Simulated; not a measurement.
**The energy per atom of TiBr2 (P-3m1)**

Aim: the relaxed structure and energy per atom of TiBr2 (P-3m1), a reference for formation energies.

Program: an electronic-structure code. Level of theory: plane-wave PAW DFT, PBEsol; relaxation of a reference phase for chemical potentials; PAW set soft_1. Results are calculated unless marked as measured.

## Step 1: Starting point

Symmetry: P-3m1, No. 164, trigonal system. The conventional cell has a = 3.881 Å, b = 3.881 Å, c = 6.424 Å, α = 90.00°, β = 90.00°, γ = 120.00°. Ti has 6 Br at 2.70 Å nearest. Nearest to Br lie 3 Ti at 2.70 Å. Farther neighbours and most contacts between anions are not listed.

## Step 2: Reference phase

Cell and atoms are relaxed together, until forces and stress fall under their thresholds.

Contents of pbesol/input.yaml:

```yaml
crystal:
  lattice:
    - [3.8813821, 0.0, 0.0]
    - [-1.9406911, 3.3613755, 0.0]
    - [0.0, 0.0, 6.4235306]
  atoms:
    - { symbol: Ti, position: [0.0, 0.0, 0.0], spin: 0.7 }
    - { symbol: Br, position: [0.33333333, 0.66666667, 0.23488025] }
    - { symbol: Br, position: [0.66666667, 0.33333333, 0.76511975] }
magnetization:
  spin_polarized: true
basis:
  ecutwfc: 420
  xc_grid: 2
hamiltonian:
  xc: pbesol
  pseudopotentials: { kind: paw, paw: { folder: soft_1 }, xc_functional: pbe }
kpoints:
  mp_grid: { grid: [11, 11, 6] }
scf:
  occupations: { method: fermi_dirac, width: 0.05 }
  max_iter: 150
output:
  forces: true
  stress: true
relax:
  f_tol: 0.01
  max_steps: 60
  cell: {}
checkpoint:
  write: "../pbesol.run"
  compress: false
  write_wavefunctions: false
  write_every: 100000
```

The run is started by

```bash
dft run input.yaml --threads 4 --pin off --max-ram 6594MiB --backend cpu --events-out ev --progress --plain --runs-dir out
```

Numbers of over 12 decimals in the logs are rounded to 6 here.

The program printed:

```text
[... repeated set-up lines and file paths are left out, and long positions are rounded to six places ...]
Engine: dft, x86_64-unknown-linux-gnu
Pseudopotentials: kind: paw
Pseudopotential: Ti, paw, valence charge 12, recommended cutoff 420 eV (normal), soft_1/Ti.paw
Pseudopotential: Br, paw, valence charge 7, recommended cutoff 420 eV (normal), soft_1/Br.paw
Functional definition: PBEsol
  exchange = pbesol_x
  correlation = pbesol_c
Crystal: 3 atoms, lattice volume = 83.806 Å³
Basis set: ecut = 420 eV, 1677 PW (Γ), exchange–correlation on 54×54×90 points (8 copies of the dense FFT grid, shifted against one another)
Bands: 18, of which v1, the nominal top of the filled ones, is band 13 counted from 1 (12 counted from 0)
Symmetry: 12 space group operations
Space group: P-3m1 (ITA 164), of the structure as read, at distance tolerance 4.4e-5 Å
Magnetic group: BNS 164.85 (UNI 1315), of the structure as read, at distance tolerance 4.4e-5 Å
k-points: 84 of 726
Non-local potential: Ti, projectors of the file, l = 0: 3, l = 1: 2, l = 2: 3, l = 3: 1
Non-local potential: Br, projectors of the file, l = 0: 2, l = 1: 2, l = 2: 2
PAW form: soft (Blöchl's): semilocal exchange-correlation on the pseudo side does not see the compensation charge
PAW frozen core: Ti, regenerated for the run's functional, and the local potential with it (the file was generated under x = pbe(κ = 0.804, μ = 0.219515), c = pbe(β = 0.066725))
PAW frozen core: Br, regenerated for the run's functional, and the local potential with it (the file was generated under x = pbe(κ = 0.804, μ = 0.219515), c = pbe(β = 0.066725))
PAW one-centre angular grid: Ti, 590 points (default); XC on 64 Gauss nodes
PAW one-centre angular grid: Br, 110 points (default); XC on 64 Gauss nodes
Initial density: superposition of atomic densities (chi_scale 0.1, normalization cell, long waves kept (reshape's long-wave potential 0.11 eV rms))
Starting moments: Σ|m| = 0.7 μB on 1 of 3 sites
Initial wavefunctions: pseudopotential atomic-orbital guess
Functional: x = pbesol(κ = 0.804, μ = 0.123457), c = pbesol(β = 0.046)
SCF iter   1: F=—  HF=-7950.983894 eV  |F-HF|=—  |Δ(HF+E_count)|=         —  Δρ=4.98e-2 (↑4.98e-2 ↓3.38e-2)  dr2=1.42e1  dr2_m=9.20e-2  M=0.951 μB ∫|m|=0.958 μB  β_m=0.30  ethr=3.10e-3  ⟨swp⟩=6.3  Hψ=14264  notcnv=0
Mixer restart at iter 1: flushing history
preconditioner: auto → Kerker (q_TF=auto, 2.245 Å⁻¹)  [metal: Δε(μ)=0.001 eV  Ē_g=7.562 eV  σ=0.050 eV  W_gap=0.01  n_scr=22 (ndim 8)  ℏωp=17.2 eV  f_vac=0.034  D(μ)=7.29/eV (n_scr^D=98)]
spin=Collinear: Kerker preconditioning applied to the charge; magnetization (m = ρ↑ − ρ↓) channel mixes plain (no charge-response kernel on spin).
SCF iter   2: F=—  HF=-7950.690311 eV  |F-HF|=—  |Δ(HF+E_count)|=   2.94e-1  Δρ=2.84e-2 (↑2.84e-2 ↓1.72e-2)  dr2=5.82e0  dr2_m=5.05e-2  M=1.025 μB ∫|m|=1.033 μB  β_m=0.48  ethr=3.10e-3  ⟨swp⟩=3.0  Hψ=7544  notcnv=0
SCF iter   3: F=—  HF=-7949.951317 eV  |F-HF|=—  |Δ(HF+E_count)|=   7.39e-1  Δρ=1.01e-2 (↑1.01e-2 ↓8.74e-3)  dr2=9.01e-1  dr2_m=2.37e-2  M=1.273 μB ∫|m|=1.284 μB  β_m=0.71  ethr=3.10e-3  ⟨swp⟩=3.7  Hψ=7480  notcnv=0
SCF iter   4: F=—  HF=-7949.833422 eV  |F-HF|=—  |Δ(HF+E_count)|=   1.18e-1  Δρ=7.73e-3 (↑6.20e-3 ↓7.73e-3)  dr2=9.70e-2  dr2_m=2.97e-2  M=1.694 μB ∫|m|=1.719 μB  β_m=0.86  ethr=3.10e-3  ⟨swp⟩=2.5  Hψ=5627  notcnv=0
SCF iter   5: F=—  HF=-7949.926017 eV  |F-HF|=—  |Δ(HF+E_count)|=         —  Δρ=5.11e-3 (↑5.11e-3 ↓1.37e-3)  dr2=3.84e-2  dr2_m=4.06e-3  M=2.000 μB ∫|m|=2.084 μB  β_m=0.86  ethr=3.73e-4  ⟨swp⟩=2.3  Hψ=5804  notcnv=0
Mixer restart at iter 5: flushing history
SCF iter   6: F=—  HF=-7949.936448 eV  |F-HF|=—  |Δ(HF+E_count)|=   1.04e-2  Δρ=2.03e-3 (↑2.03e-3 ↓7.66e-4)  dr2=4.79e-3  dr2_m=5.66e-4  M=2.000 μB ∫|m|=2.086 μB  β_m=0.78  ethr=1.48e-4  ⟨swp⟩=2.8  Hψ=6907  notcnv=0
SCF iter   7: F=—  HF=-7949.936696 eV  |F-HF|=—  |Δ(HF+E_count)|=   2.48e-4  Δρ=7.84e-4 (↑7.84e-4 ↓3.46e-4)  dr2=2.15e-3  dr2_m=9.01e-5  M=2.000 μB ∫|m|=2.090 μB  β_m=0.89  ethr=1.84e-5  ⟨swp⟩=2.0  Hψ=5952  notcnv=0
SCF iter   8: F=—  HF=-7949.937737 eV  |F-HF|=—  |Δ(HF+E_count)|=   1.04e-3  Δρ=2.74e-4 (↑2.74e-4 ↓1.86e-4)  dr2=4.52e-4  dr2_m=4.60e-6  M=2.000 μB ∫|m|=2.092 μB  β_m=0.95  ethr=8.29e-6  ⟨swp⟩=2.2  Hψ=4638  notcnv=0
SCF iter   9: F=—  HF=-7949.938003 eV  |F-HF|=—  |Δ(HF+E_count)|=   2.67e-4  Δρ=1.59e-4 (↑1.59e-4 ↓6.96e-5)  dr2=1.04e-4  dr2_m=3.61e-6  M=2.000 μB ∫|m|=2.093 μB  β_m=0.97  ethr=1.74e-6  ⟨swp⟩=2.2  Hψ=4694  notcnv=0
SCF iter  10: F=—  HF=-7949.938042 eV  |F-HF|=—  |Δ(HF+E_count)|=   3.87e-5  Δρ=4.82e-5 (↑4.82e-5 ↓2.36e-5)  dr2=1.03e-5  dr2_m=3.62e-7  M=2.000 μB ∫|m|=2.092 μB  β_m=0.99  ethr=4.00e-7  ⟨swp⟩=2.0  Hψ=4199  notcnv=0
SCF iter  11: F=—  HF=-7949.938051 eV  |F-HF|=—  |Δ(HF+E_count)|=   8.45e-6  Δρ=1.33e-5 (↑1.33e-5 ↓8.75e-6)  dr2=3.65e-7  dr2_m=1.94e-8  M=2.000 μB ∫|m|=2.092 μB  β_m=0.99  ethr=3.96e-8  ⟨swp⟩=2.0  Hψ=4191  notcnv=0
SCF iter  12: F=—  HF=-7949.938051 eV  |F-HF|=—  |Δ(HF+E_count)|=   7.65e-8  Δρ=5.69e-6 (↑5.69e-6 ↓2.88e-6)  dr2=7.14e-8  dr2_m=2.50e-9  M=2.000 μB ∫|m|=2.092 μB  β_m=1.00  ethr=1.40e-9  ⟨swp⟩=2.1  Hψ=5096  notcnv=0
SCF iter  13: F=-7949.938051 eV  HF=-7949.938051 eV  |F-HF|=2.16e-9  |Δ(HF+E_count)|=   2.95e-9  Δρ=1.27e-6 (↑1.27e-6 ↓6.82e-7)  dr2=4.63e-9  dr2_m=1.38e-10  M=2.000 μB ∫|m|=2.092 μB  ethr=2.75e-10  ⟨swp⟩=1.6  Hψ=9587  notcnv=0
SCF 1 converged in 13 iterations: F = -7949.938051 eV  dr2 = 4.63e-9
  greatest PAW one-centre occupation: 0.999 electrons in one spin orbital (limit 2), on the Ti atom at site 0 (counted from 0), in its partial waves of l = 0
relax step   1: F+E_penalty+E_count = -7949.93805059 eV  Δ(F+E_penalty+E_count) = +0.000e0 eV  max|allowed force component| = 2.187e-1 eV/Å  Δτ_max = 0.0000 Å  P = -3.090 GPa  Ω = 83.806 Å³  (13 SCF iters, dr2 threshold 1.00e-7 eV, accepted)
[... the SCF cycles and remarks between the steps are left out from here to the last step ...]
relax step   2: F+E_penalty+E_count = -7950.05496847 eV  Δ(F+E_penalty+E_count) = -1.169e-1 eV  max|allowed force component| = 1.189e-1 eV/Å  Δτ_max = 0.0354 Å  P = -0.377 GPa  Ω = 75.955 Å³  energy of the carried Pulay correction = +6.639e-4 eV  (10 SCF iters, dr2 threshold 3.00e-7 eV, accepted)
relax step   3: F+E_penalty+E_count = -7950.10784591 eV  Δ(F+E_penalty+E_count) = -5.288e-2 eV  max|allowed force component| = 5.726e-1 eV/Å  Δτ_max = 0.1434 Å  P = -3.353 GPa  Ω = 69.141 Å³  energy of the carried Pulay correction = +1.296e-3 eV  (15 SCF iters, dr2 threshold 3.00e-7 eV, accepted)
relax step   4: F+E_penalty+E_count = -7950.11258146 eV  Δ(F+E_penalty+E_count) = -4.736e-3 eV  max|allowed force component| = 2.387e-1 eV/Å  Δτ_max = 0.0030 Å  P = +2.274 GPa  Ω = 63.258 Å³  energy of the carried Pulay correction = +1.888e-3 eV  (10 SCF iters, dr2 threshold 3.00e-7 eV, accepted)
relax step   5: F+E_penalty+E_count = -7950.09244766 eV  Δ(F+E_penalty+E_count) = +2.013e-2 eV  max|allowed force component| = 8.137e-1 eV/Å  Δτ_max = 0.1950 Å  P = +3.283 GPa  Ω = 70.131 Å³  energy of the carried Pulay correction = +1.200e-3 eV  (12 SCF iters, dr2 threshold 3.00e-7 eV, rejected (line search))
relax step   6: F+E_penalty+E_count = -7950.17111273 eV  Δ(F+E_penalty+E_count) = -5.853e-2 eV  max|allowed force component| = 6.790e-2 eV/Å  Δτ_max = 0.0557 Å  P = +0.400 GPa  Ω = 66.955 Å³  energy of the carried Pulay correction = +1.510e-3 eV  (15 SCF iters, accepted)
relax step   7: F+E_penalty+E_count = -7950.17657536 eV  Δ(F+E_penalty+E_count) = -5.463e-3 eV  max|allowed force component| = 4.420e-2 eV/Å  Δτ_max = 0.0374 Å  P = -0.078 GPa  Ω = 68.902 Å³  energy of the carried Pulay correction = +1.319e-3 eV  (12 SCF iters, dr2 threshold 3.00e-7 eV, accepted)
relax step   8: F+E_penalty+E_count = -7950.17734014 eV  Δ(F+E_penalty+E_count) = -7.648e-4 eV  max|allowed force component| = 1.496e-2 eV/Å  Δτ_max = 0.0142 Å  P = +0.031 GPa  Ω = 69.366 Å³  energy of the carried Pulay correction = +1.274e-3 eV  (11 SCF iters, dr2 threshold 1.22e-7 eV, accepted)
relax step   9: F+E_penalty+E_count = -7950.17758686 eV  Δ(F+E_penalty+E_count) = -2.467e-4 eV  max|allowed force component| = 2.836e-4 eV/Å  Δτ_max = 0.0127 Å  P = +0.015 GPa  Ω = 69.918 Å³  energy of the carried Pulay correction = +1.221e-3 eV  (9 SCF iters, dr2 threshold 1.40e-8 eV, accepted)
relax step  10: F+E_penalty+E_count = -7950.17759735 eV  Δ(F+E_penalty+E_count) = -1.049e-5 eV  max|allowed force component| = 1.443e-3 eV/Å  Δτ_max = 0.0043 Å  P = +0.004 GPa  Ω = 70.114 Å³  energy of the carried Pulay correction = +1.202e-3 eV  (13 SCF iters, accepted)
Basis set: ecut = 420 eV, 1355 PW (Γ), exchange–correlation on 48×48×96 points (8 copies of the dense FFT grid, shifted against one another)
Initial wavefunctions: pseudopotential atomic-orbital guess (no wavefunctions were taken with the density)
iter 1 solved again at ethr=4.48e-7 eV; its pass at ethr=3.10e-3 eV (dr2=1.16e-4 eV) is discarded
SCF iter   1: F=—  HF=-7950.176449 eV  |F-HF|=—  |Δ(HF+E_count)|=         —  Δρ=8.57e-5 (↑8.57e-5 ↓8.35e-5)  dr2=9.80e-6  dr2_m=7.60e-9  M=0.082 μB ∫|m|=0.084 μB  β_m=0.65  ethr=4.48e-7  ⟨swp⟩=3.1  Hψ=22467  notcnv=0
SCF iter   2: F=—  HF=-7950.176462 eV  |F-HF|=—  |Δ(HF+E_count)|=   1.32e-5  Δρ=3.01e-5 (↑3.01e-5 ↓3.01e-5)  dr2=6.18e-7  dr2_m=1.20e-9  M=0.082 μB ∫|m|=0.084 μB  β_m=0.55  ethr=3.77e-8  ⟨swp⟩=2.3  Hψ=3712  notcnv=0
SCF iter   3: F=—  HF=-7950.176468 eV  |F-HF|=—  |Δ(HF+E_count)|=   5.90e-6  Δρ=1.20e-5 (↑1.14e-5 ↓1.20e-5)  dr2=2.47e-7  dr2_m=4.32e-10  M=0.082 μB ∫|m|=0.084 μB  β_m=0.77  ethr=2.38e-9  ⟨swp⟩=2.3  Hψ=5145  notcnv=0
SCF iter   4: F=—  HF=-7950.176470 eV  |F-HF|=—  |Δ(HF+E_count)|=   2.37e-6  Δρ=8.24e-6 (↑8.03e-6 ↓8.24e-6)  dr2=4.21e-7  dr2_m=2.41e-11  M=0.082 μB ∫|m|=0.084 μB  β_m=0.89  ethr=9.48e-10  ⟨swp⟩=2.1  Hψ=4372  notcnv=0
SCF iter   5: F=—  HF=-7950.176471 eV  |F-HF|=—  |Δ(HF+E_count)|=   7.44e-7  Δρ=3.35e-6 (↑3.35e-6 ↓3.33e-6)  dr2=4.06e-8  dr2_m=1.03e-12  M=0.082 μB ∫|m|=0.084 μB  β_m=0.90  ethr=9.48e-10  ⟨swp⟩=2.0  Hψ=5337  notcnv=0
SCF iter   6: F=—  HF=-7950.176471 eV  |F-HF|=—  |Δ(HF+E_count)|=   4.14e-9  Δρ=1.36e-6 (↑1.36e-6 ↓1.26e-6)  dr2=2.54e-8  dr2_m=3.48e-12  M=0.082 μB ∫|m|=0.084 μB  β_m=0.95  ethr=1.56e-10  ⟨swp⟩=2.0  Hψ=5337  notcnv=0
SCF iter   7: F=—  HF=-7950.176471 eV  |F-HF|=—  |Δ(HF+E_count)|=   1.35e-9  Δρ=5.55e-7 (↑5.55e-7 ↓4.75e-7)  dr2=3.05e-9  dr2_m=1.76e-12  M=0.082 μB ∫|m|=0.084 μB  β_m=0.98  ethr=9.77e-11  ⟨swp⟩=2.3  Hψ=3784  notcnv=0
SCF iter   8: F=—  HF=-7950.176471 eV  |F-HF|=—  |Δ(HF+E_count)|=  8.91e-10  Δρ=7.85e-8 (↑7.85e-8 ↓6.03e-8)  dr2=3.77e-11  dr2_m=5.97e-13  M=0.082 μB ∫|m|=0.084 μB  β_m=0.99  ethr=1.17e-11  ⟨swp⟩=2.0  Hψ=4184  notcnv=0
SCF iter   9: F=—  HF=-7950.176472 eV  |F-HF|=—  |Δ(HF+E_count)|=   7.06e-7  Δρ=6.89e-8 (↑6.89e-8 ↓4.03e-8)  dr2=3.76e-12  dr2_m=1.15e-12  M=0.082 μB ∫|m|=0.084 μB  β_m=0.99  ethr=1.00e-12  ⟨swp⟩=2.0  Hψ=4842  notcnv=0
SCF iter  10: F=-7950.176472 eV  HF=-7950.176472 eV  |F-HF|=9.09e-13  |Δ(HF+E_count)|=  2.00e-11  Δρ=2.60e-8 (↑1.21e-8 ↓2.60e-8)  dr2=1.95e-12  dr2_m=1.06e-13  M=0.082 μB ∫|m|=0.084 μB  ethr=1.00e-12  ⟨swp⟩=4.0  Hψ=12471  notcnv=0
SCF 11 converged in 10 iterations: F = -7950.176472 eV  dr2 = 1.95e-12
relax step  11: F+E_penalty+E_count = -7950.17647172 eV  Δ(F+E_penalty+E_count) = +1.126e-3 eV  max|allowed force component| = 2.092e-3 eV/Å  Δτ_max = 0.0000 Å  P = +0.013 GPa  Ω = 70.114 Å³  stress off target by 4.54e-2 GPa  SCF on the basis re-selected at this cell (its energy is not comparable with the rows above)  (10 SCF iters)
basis re-selected at this cell: Δ(F+E_penalty+E_count) = +1.126e-3 eV, ΔP = +0.009 GPa vs the last step (what re-selecting the basis moved, of the pressure what is left beyond the Pulay correction that the steps carried, after the strain that the cell walked [...]
SCF converged after 10 iterations
Magnetization: 0.0818 μB (13.0409 up, 12.9591 down)
Absolute magnetization: 0.0844 μB (∫|ρ↑−ρ↓|, with the PAW one-centre terms)
Spin contamination: 0.0005 ħ² per cell (⟨S²⟩ above its minimum at these occupations)
Per-site moments (μB) at R_I (Å): [(0.060646, 1.069684), (0.00102069, 1.069684), (0.00102069, 1.069684)]
Free energy (F): -7950.176472 eV
Harris-Foulkes:  -7950.176472 eV  (|F-HF|=9.09e-13)
Internal energy: -7950.157403 eV  (E = F + TS)
E sigma→0 (E₀):  -7950.166937 eV
Entropy (-TS):   -0.019069 eV (-6.356 meV/atom)
Fermi energy:    8.495512 eV
--- Per-component energies (eV) ---
  E_band       = -228.401546
  E_kinetic    = 545.990831
  E_local      = -2037.228070  (includes V_loc(G=0)·N_el)
  E_nonlocal   = 168.023258
  E_hartree    = 821.487574
  E_xc         = -505.614444
  E_vxc        = -363.921781  (∫ρ·V_xc dr)
  E_paw        = -5555.635730  (= ΣΔE_a)
  E_vpaw       = -184.240913  (= ΣTr[D̂ρ^β])
  E_aug_tail   = -0.000085  (compensation charges beyond the density's cutoff)
  E_ewald      = -1387.504662
  E_core_change = 0.323926  (= ΣΔE_core)
  E_smearing   = -0.019069  (= −TS)
  E_closure    = -0.000000  (closes the sum)
  Σ components = -7950.176472   (vs F -7950.176472, Δ=0.00e0)
--- Forces (eV/Å), atoms counted from 1 ---
  atom   1  Ti     0.00000000     0.00000000     0.00000000
  atom   2  Br    -0.00000000     0.00000000     0.00209225
  atom   3  Br     0.00000000    -0.00000000    -0.00209225
  max |Σ_I F_I| component: 0.00e0 eV/Å
--- Stress (GPa, compression-positive) ---
       -0.003066      -0.000000       0.000000
       -0.000000      -0.003066      -0.000000
        0.000000      -0.000000       0.045374
  P = ⅓ Tr σ = 0.0131 GPa (0.131 kbar)
--- Relaxed structure (10 steps of the walk, 9 accepted, 1 SCFs on fresh bases) ---
  F+E_penalty+E_count = -7950.17647172 eV   max|allowed force component| = 2.092e-3 eV/Å   (the final SCF, on the basis selected at the relaxed cell)
  cell:  # Å, volume = 70.1136 Å³
    - [3.420688, 2.5441133492295333e-8, 0]
    - [-1.710344, 2.962403, 0]
    - [0, 0, 6.919018]
  atoms:
    - { symbol: Ti, position: [0, 0, 0] }
    - { symbol: Br, position: [0.333333, 0.666667, 0.242886] }
    - { symbol: Br, position: [0.666667, 0.333333, 0.757114] }
```

Run time: 26 s. Hardware: 4 threads of Intel Xeon 6975P-C (Granite Rapids), shared host; peak memory 0.59 GiB; 97 s of CPU time.

The steps of the relaxation:

```csv
step,energy less that of the first step (eV),largest force component (eV/Å),pressure (GPa),volume (Å³)
1,0.0000,0.2187,-3.09,83.81
2,-0.1169,0.1189,-0.38,75.95
3,-0.1698,0.5726,-3.35,69.14
4,-0.1745,0.2387,2.27,63.26
5,-0.1544,0.8137,3.28,70.13
6,-0.2331,0.0679,0.40,66.95
7,-0.2385,0.0442,-0.08,68.90
8,-0.2393,0.0150,0.03,69.37
9,-0.2395,0.0003,0.02,69.92
10,-0.2395,0.0014,0.00,70.11
11*,-0.2384,0.0021,0.01,70.11
```

Relaxation steps marked * repeat the geometry before them on a plane-wave basis chosen anew for their cell, so energy and pressure can jump there. Relaxation step 5 was tried and not accepted.

Forces are held to the 12 operations that the run works with; a distortion that breaks them can't arise in this run.

```csv
"conventional cell, symmetrised",before,after,change
a (Å),3.881,3.421,-11.9 %
b (Å),3.881,3.421,-11.9 %
c (Å),6.424,6.919,+7.7 %
volume (Å³/atom),27.94,23.37,-16.3 %
```

The atoms that moved most (Å, as changes of fractional coordinates times the final cell):

```csv
atom,dx,dy,dz,length
Br3,0.000,0.000,-0.055,0.055
Br2,0.000,0.000,0.055,0.055
```

Final coordinates:

```xyz
3
Lattice="3.4207 0.0000 0.0000 -1.7103 2.9624 0.0000 0.0000 0.0000 6.9190" Properties=species:S:1:pos:R:3 pbc="T T T"
Ti    0.0000    0.0000    0.0000
Br    0.0000    1.9749    1.6805
Br    1.7103    0.9875    5.2385
```

This step gave:

```
total moment                          : 0.08184 μB
integral of the absolute spin density : 0.08437 μB
site moments                          : 0.06065, 0.001021, 0.001021 μB
spin contamination                    : 4.58e-4
energy per atom on the program's zero : -2650.0556 eV
```

The relaxation ends with a largest force component of 0.0021 eV/Å and a pressure of 0.01 GPa.

## Step 3: Summary of results

```json
{
 "formation energy from Ti (hcp) and Br (solid Br2 (Cmce))": "-1.099 eV/atom",
 "volume per atom, start and end": "27.94 and 23.37 Å³",
 "cell vectors at the end, lengths": "3.421, 3.421, 6.919 Å",
 "total moment per atom": "0.03 μB"
}
```

What this shows: The cell shrank by 16.3 % in volume. First to last step the energy falls by 0.238 eV, across changes of basis; the largest move, 0.06 Å, is that of Br3 and 1 other atom alike. The energy per atom is on the program's own zero and has a meaning only in differences between runs alike. One magnetic start was tried, so a lower magnetic order may exist. More than half of the starting moments were lost and the cell shrank by over 8 % with them; a state of higher spin may be the true one.

[Logs are printed without paths, hosts, clocks, repeated set-up lines and the standing remarks that a program may print on its own settings, such as how far it seeks lower states.]

[Elemental Th, Pa, Ac and Ra were run at their measured lattice, without relaxation.]

[Hosts, paths, dates, database ids (printed as entryN), source tags and the programs' standing remarks are cut or masked in the printed files.]
